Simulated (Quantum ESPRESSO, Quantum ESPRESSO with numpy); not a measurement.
# ZrO2 (Cubic zirconia): electron mobility, acoustic against temperature, fitted and tested on a withheld row

The database entry behind the starting cell differs from later determinations by our own check (about 0.5 % short), so it need not match the best structure at ambient conditions.

System: ZrO2 (Cubic zirconia), 1 Zr and 2 O in the cell, space group Fm-3m. Cell as run: a = 3.585, b = 3.585, c = 3.585 Å, angles 60.0, 60.0, 60.0°, 3 atoms. From the study “What limits the mobility in ZrO2 (Cubic zirconia)”.

Method: DFT PBE, scalar-relativistic, plane waves, PseudoDojo norm-conserving pseudopotentials (Quantum ESPRESSO 7.5). Settings shared by all rows: cutoff 84 Ry, fixed occupations. The continuum model cannot tell whether a carrier traps itself on a few atoms, as holes do in many halides and oxides. Two models stand side by side: the polaron model dresses the carrier and counts polar modes alone, while the relaxation-time model keeps the bare mass and adds acoustic and impurity scattering, so their mobilities need not agree. Hellwarth's formula also reads low where kT is well under the phonon energy, by about 3kT/2ħω. These are closed-form models on parabolic, isotropic bands, good for trends.

Models at n = N_ionised = 1e16 cm^-3; no intervalley or optical deformation scattering.

The table, with one value held back:

| temperature (K) | electron mobility, acoustic (cm²/Vs) |
| --- | --- |
| 100 | 30500 |
| 150 | 16600 |
| 200 | 10800 |
| 300 | 5880 |
| 400 | ? |
| 500 | 2730 |
| 700 | 1650 |

**Question.** What electron mobility, acoustic should the row at temperature = 400 K hold? Fit a suitable law to the other rows.

**Law.** Phonon-limited mobilities often follow a power of the temperature over a limited range, a straight line of ln μ against ln T. Only rows from 200 K up are used. In symbols, ln μ = c0 + c1 ln T, with electron mobility, acoustic in cm²/Vs.

**Fit.** Least squares on 4 rows: the means are 5.94195 for ln T and 8.3218 for ln μ; the sums about the means are Sxx = 0.916402 and Sxy = -1.37462. So c1 = Sxy/Sxx = -1.5 and c0 = 8.3218 − c1 × 5.94195 = 17.235.

| temperature (K) | ln T | ln μ | computed | fit | computed − fit |
| --- | --- | --- | --- | --- | --- |
| 200 | 5.2983 | 9.2873 | 10800 | 10802.7 | -2.7 |
| 300 | 5.7038 | 8.6793 | 5880 | 5879.9 | 0.1 |
| 500 | 6.2146 | 7.9121 | 2730 | 2732.8 | -2.8 |
| 700 | 6.5511 | 7.4085 | 1650 | 1649.7 | 0.3 |

The exponent is c1 = -1.5, so μ goes as T^-1.5 over this range. This recovers the T^(−3/2) law that the deformation-potential formula has built in.

**Prediction.** At temperature = 400 K, ln T = 5.9915, the fit gives ln μ = 8.2477, so the law predicts 3819.0 cm²/Vs. The computed value is 3820 cm²/Vs, 1.0 above the prediction (under 0.1 % of it). The row lies between fitted rows, so this is an interpolation.

Measured cost of this study's runs, whether or not they are used above (PBE, ZrO2, 3 atoms, cutoff 84 Ry), on shared hosts:

| program | run | k-mesh | dense mesh | hardware | runs | wall time |
| --- | --- | --- | --- | --- | --- | --- |
| Quantum ESPRESSO's pw.x | SCF | 6×6×6 | – | 8 MPI ranks of Intel Xeon 6975P-C (Granite Rapids) | 5 | 2.3 to 4 s each |
| Quantum ESPRESSO's pw.x | SCF | 8×8×8 | – | 8 MPI ranks of Intel Xeon 6975P-C (Granite Rapids) | 1 | 4.2 s |
| Quantum ESPRESSO's pw.x | states at fixed density | 20×20×20 | 20×20×20 | 8 MPI ranks of Intel Xeon 6975P-C (Granite Rapids) | 1 | 8.5 s |
| Quantum ESPRESSO's pw.x | bands at fixed density | – | – | 8 MPI ranks of Intel Xeon 6975P-C (Granite Rapids) | 9 | 1.7 to 9.4 s each |
| Quantum ESPRESSO's pw.x | relaxation of atoms | 6×6×6 | – | 8 MPI ranks of Intel Xeon 6975P-C (Granite Rapids) | 2 | 7.8 to 8.3 s each |
| Quantum ESPRESSO's ph.x | phonons by linear response | 8×8×8 | – | 8 MPI ranks of Intel Xeon 6975P-C (Granite Rapids) | 1 | 46 s |
| Quantum ESPRESSO's dynmat.x | zone-centre modes, IR and Raman | 8×8×8 | – | 1 thread of Intel Xeon 6975P-C (Granite Rapids) | 2 | 0.63 to 0.64 s each |

Each time is that of one step. Some steps read the files of earlier runs, which need not all be listed here.

[Hosts, paths, dates, database ids (printed as entryN), source tags and the programs' standing remarks are cut or masked in the printed files.]
